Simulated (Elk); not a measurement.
# CePRuO: which magnetic order is lowest, part 2 of 2

Wanted: the moments of CePRuO and the energy of each order that was tried.

Elk 11.2.3 (patched build); PBE with U = 6.00 eV on Ce f; all-electron APW+lo, Dirac cores, scalar-relativistic bands.

So far. Step 2 (Run 1 (ferro ++)): After 32 cycles the largest moment stands at 0.965 μB.

### 3. Run 2 (antiferro +-)

Another pattern of signs weighs the neighbour shells otherwise.

File elk.in:

```
tasks
  0

xctype
  20

rgkmax
  7.0

nempty
  8

swidth
  0.001837

reducebf
  0.6

epsengy
  1e-05

maxscl
  100

lmaxi
  3

spinpol
  .true.

sppath
  './'

avec
  7.59833930327 0.00000000000 0.00000000000
  0.00000000000 7.59833930327 0.00000000000
  0.00000000000 0.00000000000 15.15411441531

atoms
  4
  'Ce.in'
  2
  0.0000000000 0.5000000000 0.8490630000   0.000000 0.000000 -0.100000
  0.5000000000 0.0000000000 0.1509370000   0.000000 0.000000 0.100000
  'P.in'
  2
  0.5000000000 0.0000000000 0.6470500000   0.000000 0.000000 0.000000
  0.0000000000 0.5000000000 0.3529500000   0.000000 0.000000 0.000000
  'Ru.in'
  2
  0.0000000000 0.0000000000 0.5000000000   0.000000 0.000000 0.000000
  0.5000000000 0.5000000000 0.5000000000   0.000000 0.000000 0.000000
  'O.in'
  2
  0.5000000000 0.5000000000 0.0000000000   0.000000 0.000000 0.000000
  0.0000000000 0.0000000000 0.0000000000   0.000000 0.000000 0.000000

ngridk
  8 8 4

dft+u
  1 1
  1 3 0.220496 0.000000
```

On the command line:

```console
> OMP_NUM_THREADS=4 elk
```

Numbers of over 12 decimals in the logs are rounded to 6 here.

The log of the run:

```text
Warning(init1): few empty states an atom for a second variation :    8.000000000
 they are its basis, with spin, DFT+U, afieldc (12 by default), in Hartree-Fock and RDMFT; 30 and more for pressures
Warning(gndstate): core states of species 1 leak from the muffin-tin :   0.2794601084E-03
Warning(gndstate): core states of species 2 leak from the muffin-tin :   0.1036958377E-02
Warning(gndstate): forces or DFT+U at lmaxo under 8 : 6
  [figures from our tests cut]: type lmaxo 8 and lmaxapw 10

--- INFO.OUT ---
┌─────────────────────────┐
│ Elk code version 11.2.3 │
└─────────────────────────┘

All units are atomic (Hartree, Bohr, etc.)

┌─────────────────────────────────────────────────┐
│ Ground-state run starting from atomic densities │
└─────────────────────────────────────────────────┘

Lattice vectors :
   7.598339303       0.000000000       0.000000000
   0.000000000       7.598339303       0.000000000
   0.000000000       0.000000000       15.15411442

Species : 1 (Ce)
 parameters loaded from : Ce.in
 name : cerium
 nuclear charge    :   -58.00000000
 electronic charge :    58.00000000
 atomic mass :    255415.8431
 muffin-tin radius :    2.668875287
 number of radial points in muffin-tin :   1393
 inner part over the whole radius :   0.9921065882E-02
 number on inner part of muffin-tin    :    995
 approximate nuclear radius :   0.9281611070E-04
 number of mesh points to nuclear radius :    507
 atomic positions (lattice), magnetic fields (Cartesian) :
  1 :   0.25000000  0.25000000  0.34906300    0.00000000  0.00000000 -0.10000000
  2 :  -0.25000000 -0.25000000 -0.34906300    0.00000000  0.00000000  0.10000000

Species : 2 (P)
 parameters loaded from : P.in
 name : phosphorus
 nuclear charge    :   -15.00000000
 electronic charge :    15.00000000
 atomic mass :    56461.71230
 muffin-tin radius :    1.995806890
 number of radial points in muffin-tin :    793
 inner part over the whole radius :   0.9898780859E-02
 number on inner part of muffin-tin    :    552
 approximate nuclear radius :   0.6081821256E-04
 number of mesh points to nuclear radius :    250
 atomic positions (lattice), magnetic fields (Cartesian) :
  1 :  -0.25000000 -0.25000000  0.14705000    0.00000000  0.00000000  0.00000000
  2 :   0.25000000  0.25000000 -0.14705000    0.00000000  0.00000000  0.00000000

Species : 3 (Ru)
 parameters loaded from : Ru.in
 name : ruthenium
 nuclear charge    :   -44.00000000
 electronic charge :    44.00000000
 atomic mass :    184239.3393
 muffin-tin radius :    2.358680870
 number of radial points in muffin-tin :   1193
 inner part over the whole radius :   0.9978684351E-02
 number on inner part of muffin-tin    :    847
 approximate nuclear radius :   0.8462081736E-04
 number of mesh points to nuclear radius :    424
 atomic positions (lattice), magnetic fields (Cartesian) :
  1 :   0.25000000 -0.25000000  0.00000000    0.00000000  0.00000000  0.00000000
  2 :  -0.25000000  0.25000000  0.00000000    0.00000000  0.00000000  0.00000000

Species : 4 (O)
 parameters loaded from : O.in
 name : oxygen
 nuclear charge    :   -8.000000000
 electronic charge :    8.000000000
 atomic mass :    29165.12205
 muffin-tin radius :    1.715705541
 number of radial points in muffin-tin :    593
 inner part over the whole radius :   0.9860872494E-02
 number on inner part of muffin-tin    :    407
 approximate nuclear radius :   0.5115538663E-04
 number of mesh points to nuclear radius :    173
 atomic positions (lattice), magnetic fields (Cartesian) :
  1 :  -0.25000000  0.25000000  0.50000000    0.00000000  0.00000000  0.00000000
  2 :   0.25000000 -0.25000000  0.50000000    0.00000000  0.00000000  0.00000000

Total number of atoms per unit cell :    8
Total muffin-tin volume :    378.1016795
 ratio of muffin-tin to unit cell volume :   0.4321561307

Spin treatment :
 spin-polarised
 global magnetic field (Cartesian) :    0.000000000       0.000000000       0.000000000
 collinear magnetisation in z-direction

Number of Bravais lattice symmetries :   16
Number of crystal symmetries         :   16
Crystal has inversion symmetry
Real symmetric eigensolver will be used

k-point grid :      8     8     4
k-point offset :    0.000000000       0.000000000       0.000000000
k-point set is reduced with full crystal symmetry group
Total number of k-points :       45

Muffin-tin radius times maximum |G+k| :    7.000000000
 using average radius
Maximum |G+k| for APW functions       :    3.204002774
Maximum (1/2)|G+k|²                   :    5.132816889
Maximum |G| for potential and density :    12.00000000
Constant for pseudocharge density :    8
 order of it for each species :   15  15  15  15
 order of it for pair densities of each species (exact exchange by exxq0 0: 15) :   14   7  11   4
Radial integration step length :    1

G-vector grid sizes :     30    30    60
Number of G-vectors :    25625

Maximum angular momentum used for
 APW functions            :    8
 outer part of muffin-tin :    6
 inner part of muffin-tin :    3

Number of empty states         :     64
Total number of valence states :    208
Total number of core states    :    172

Third-order local-orbitals added for an l without core states : T
Total number of local-orbitals :    116

Exchange-correlation functional :     20     0     0
 Perdew-Burke-Ernzerhof, Phys. Rev. Lett. 77, 3865 (1996)
[...]
Fermi-Dirac
Smearing width :   0.1837000000E-02
Effective electronic temperature (K) :    580.0787206

Mixing type :    3
 Broyden mixing, J. Phys. A: Math. Gen. 17, L317 (1984)

Kohn-Sham potential initialised from atomic data

┌──────────────────────────────┐
│ Self-consistent loop started │
└──────────────────────────────┘

┌─────────────────┐
│ Loop number : 1 │
└─────────────────┘

Energies :
 Fermi                       :     0.280523
 sum of occupied eigenvalues :     -16790.357423630
 electron kinetic            :      29246.899923230
 core electron kinetic       :      28830.973460611
 Coulomb                     :     -56127.346580818
 Coulomb potential           :     -45153.437730244
 nuclear-nuclear             :     -2842.2001899971
 electron-nuclear            :     -61476.620795119
 Hartree                     :      8191.4744042984
 Madelung                    :     -33550.627715696
 xc potential                :     -883.81206649028
 xc effective B-field        :    -0.36228899101014E-03
 external B-field            :      0.000000
 exchange                    :     -737.10314900105
 correlation                 :     -12.853105474384
 DFT+U                       :     0.34081674552343E-03
 electron entropic           :    -0.96670716547981E-03
 total energy                :     -27630.403537953
 (external B-field energy excluded from total)

Density of states at Fermi energy :    90.28123237
 (states/Hartree/unit cell)

Estimated indirect band gap :   0.1524549106E-02
 from k-point 2 to k-point 8
Estimated direct band gap   :   0.3378885193E-02
 at k-point 38

Charges :
 core                        :    172.0000000
 valence                     :    78.00000000
 interstitial                :    14.40977663
 muffin-tins (core leakage)
  species : 1 (Ce)
   atom 1                    :    54.15215089     (  0.3793712036E-03)
   atom 2                    :    54.15215089     (  0.3793712036E-03)
  species : 2 (P)
   atom 1                    :    13.15030533     (  0.1059372480E-02)
   atom 2                    :    13.15030533     (  0.1059372480E-02)
  species : 3 (Ru)
   atom 1                    :    42.21176839     ( -0.1163898844E-07)
   atom 2                    :    42.21176839     ( -0.1163898844E-07)
  species : 4 (O)
   atom 1                    :    8.280887062     ( -0.2518787636E-06)
   atom 2                    :    8.280887062     ( -0.2518787636E-06)
 total in muffin-tins        :    235.5902234
 total calculated charge     :    249.9951041
 total charge                :    250.0000000
 error                       :   0.4895910698E-02

Moments :
 interstitial                :   0.1636551096E-16
 muffin-tins
  species : 1 (Ce)
   atom 1                    :   0.9435961087E-01
   atom 2                    :  -0.9435961087E-01
  species : 2 (P)
   atom 1                    :  -0.7937016247E-02
   atom 2                    :   0.7937016247E-02
  species : 3 (Ru)
   atom 1                    :   0.1202295015E-20
   atom 2                    :  -0.1202295015E-20
  species : 4 (O)
   atom 1                    :  -0.1020375907E-20
   atom 2                    :   0.1020375907E-20
 total in muffin-tins        :    0.000000000
 total moment                :   0.1636551096E-16

[... earlier loops left out ...]

┌──────────────────┐
│ Loop number : 33 │
└──────────────────┘

Energies :
 Fermi                       :     0.367366
 sum of occupied eigenvalues :     -16782.108526418
 electron kinetic            :      29289.813805970
 core electron kinetic       :      28837.580400065
 Coulomb                     :     -56167.279205828
 Coulomb potential           :     -45090.907745669
 nuclear-nuclear             :     -2842.2001899971
 electron-nuclear            :     -61619.721632602
 Hartree                     :      8294.6426167709
 Madelung                    :     -33621.825332994
 xc potential                :     -980.95400659369
 xc effective B-field        :    -0.60580004763948E-01
 external B-field            :      0.000000
 exchange                    :     -739.35154307541
 correlation                 :     -12.888267980012
 DFT+U                       :     0.200088
 electron entropic           :    -0.90142648253641E-03
 total energy                :     -27629.506024146
 (external B-field energy excluded from total)

Density of states at Fermi energy :    84.52182091
 (states/Hartree/unit cell)

Estimated indirect band gap :   0.3877076118E-03
 from k-point 36 to k-point 17
Estimated direct band gap   :   0.3473012736E-02
 at k-point 2

Charges :
 core                        :    172.0000000
 valence                     :    78.00000000
 interstitial                :    13.49679416
 muffin-tins (core leakage)
  species : 1 (Ce)
   atom 1                    :    55.46142788     (  0.2794601084E-03)
   atom 2                    :    55.46142788     (  0.2794601084E-03)
  species : 2 (P)
   atom 1                    :    12.84419186     (  0.1036958377E-02)
   atom 2                    :    12.84419186     (  0.1036958377E-02)
  species : 3 (Ru)
   atom 1                    :    42.43176002     ( -0.2754471140E-07)
   atom 2                    :    42.43176002     ( -0.2754471140E-07)
  species : 4 (O)
   atom 1                    :    7.514223155     ( -0.2506661052E-06)
   atom 2                    :    7.514223155     ( -0.2506661052E-06)
 total in muffin-tins        :    236.5032058
 total calculated charge     :    249.9956956
 total charge                :    250.0000000
 error                       :   0.4304425755E-02

Moments :
 interstitial                :   0.2210306787E-16
 muffin-tins
  species : 1 (Ce)
   atom 1                    :   0.9622038224
   atom 2                    :  -0.9622038224
  species : 2 (P)
   atom 1                    :  -0.5164651761E-02
   atom 2                    :   0.5164651761E-02
  species : 3 (Ru)
   atom 1                    :  -0.7245085302E-20
   atom 2                    :   0.7245085302E-20
  species : 4 (O)
   atom 1                    :   0.7624823787E-20
   atom 2                    :  -0.7624823787E-20
 total in muffin-tins        :    0.000000000
 total moment                :   0.2210306787E-16

┌──────────────────────────────┐
│ Self-consistent loop stopped │
└──────────────────────────────┘

Warning : core states of species 1 leak from the muffin-tin :   0.2794601084E-03

Warning : core states of species 2 leak from the muffin-tin :   0.1036958377E-02

Warning : forces or DFT+U at lmaxo under 8 : 6

Wrote STATE.OUT
```

Run time: 25 min. Hardware: 4 threads of Arm Neoverse V1, shared host; peak memory 0.84 GiB; 1.5 h of CPU time.

Spin moment in the muffin-tin sphere by atom:

| atom | spin moment in the muffin-tin sphere (μB) |
| --- | --- |
| Ce1 | 0.962 |
| Ce2 | -0.962 |
| P3 | -0.005 |
| P4 | 0.005 |
| Ru5 | 0.000 |
| Ru6 | 0.000 |
| O7 | 0.000 |
| O8 | 0.000 |

Numbers from this step:

* density of states at the Fermi level: 3.106 states/eV/cell
* moment between the spheres: 0 μB
* magnetization: 0 μB
* final state: antiferromagnetic

It lies 2.97 meV a seeded atom over the first start, and its largest moment is 0.962 μB against 0.965 μB.

### 4. Order 3, typed as no spin polarisation

This run holds no moments, which gives a state to set the others against.

elk.in: that of step 3 with these lines changed.

```diff
@@ -15,5 +15,2 @@
 
-reducebf
-  0.6
-
 epsengy
@@ -26,5 +23,2 @@
   3
-
-spinpol
-  .true.
 
@@ -42,4 +36,4 @@
   2
-  0.0000000000 0.5000000000 0.8490630000   0.000000 0.000000 -0.100000
-  0.5000000000 0.0000000000 0.1509370000   0.000000 0.000000 0.100000
+  0.0000000000 0.5000000000 0.8490630000   0.000000 0.000000 0.000000
+  0.5000000000 0.0000000000 0.1509370000   0.000000 0.000000 0.000000
   'P.in'
```

On the command line:

```console
> OMP_NUM_THREADS=4 elk
```

The log of the run:

```text
Warning(init1): few empty states an atom for a second variation :    8.000000000
 they are its basis, with spin, DFT+U, afieldc (12 by default), in Hartree-Fock and RDMFT; 30 and more for pressures
Warning(gndstate): failed to reach self-consistency after 100 loops
Warning(gndstate): core states of species 1 leak from the muffin-tin :   0.2457383911E-03
Warning(gndstate): core states of species 2 leak from the muffin-tin :   0.1032986289E-02
Warning(gndstate): forces or DFT+U at lmaxo under 8 : 6
[...]
species : 4 (O)
   atom 1                    :    7.486483444     ( -0.2507002619E-06)
   atom 2                    :    7.486483444     ( -0.2507002619E-06)
 total in muffin-tins        :    236.5088350
 total calculated charge     :    249.9957027
 total charge                :    250.0000000
[...]
┌──────────────────────────────┐
│ Self-consistent loop stopped │
└──────────────────────────────┘

Warning : core states of species 1 leak from the muffin-tin :   0.2457383911E-03

Warning : core states of species 2 leak from the muffin-tin :   0.1032986289E-02

Warning : forces or DFT+U at lmaxo under 8 : 6

Wrote STATE.OUT

[key lines of the parts left out:]
total energy                :     -27630.146104389
```

Elapsed: 24 min, on 4 threads; peak memory 0.55 GiB.

No converged result was reached; the numbers in the log don't describe the system.

The energy still jumps by eV from cycle to cycle: the cycles are not settling, and other mixing or another start is needed.

After 100 loops the RMS change of the potential stands at 5e-02 Ha, and it does not fall steadily.

### 5. Energies of the orders

These are free energies at a smearing of 0.05 eV, so its entropy term is in the differences. They are divided by the number of seeded atoms, so that cells of unlike size compare.

Orders:

| start | final state | typed order kept | energy over the lowest (meV a seeded atom) | largest sphere moment (μB) | net moment (μB a primitive cell) | DOS at the Fermi level (states/eV a primitive cell) | mesh matched | CPU time (s) |
| --- | --- | --- | --- | --- | --- | --- | --- | --- |
| ferro ++ | ferromagnetic | yes | 0 | 0.9652 | 2.005 | 3.097 | yes | 5415 |
| antiferro +- | antiferromagnetic | yes | 2.965 | 0.9622 | 0 | 3.106 | yes | 5560 |

### 6. Outcome

```
lowest state found  : ferromagnetic (typed ferro ++)
largest site moment : 0.965 μB
next state          : antiferromagnetic, 2.97 meV a seeded atom higher
```

**Reading.** The lowest state found is ferromagnetic, reached from the start ferro ++, with moments up to 0.965 μB. The two lowest states lie so close that the mesh, the functional or spin–orbit coupling could swap them. 1 start gave no converged result and is missing from the ranking; the run without spin is the one. This is the lowest of 2 finished starts, no proof of the ground state. Open f shells have many stationary orbital fillings, so the state need not be the lowest, and spin-only moments miss the orbital part. With a GGA and lmaxo under 10 this build's totals carry angular errors that reach some ten meV an atom in oxides, so smaller differences are in doubt.

[Logs and program files are shortened in this print: banners, set-up blocks, solver, clock and traceback lines can be left out without a mark of their own.]

[Logs are printed without paths, hosts, clocks, repeated set-up lines and the standing remarks that a program may print on its own settings, such as how far it seeks lower states.]

[Hosts, paths, dates, database ids (printed as entryN), source tags and the programs' standing remarks are cut or masked in the printed files.]

[Where a cell is said to come from a database of computed structures, the database is the Materials Project.]
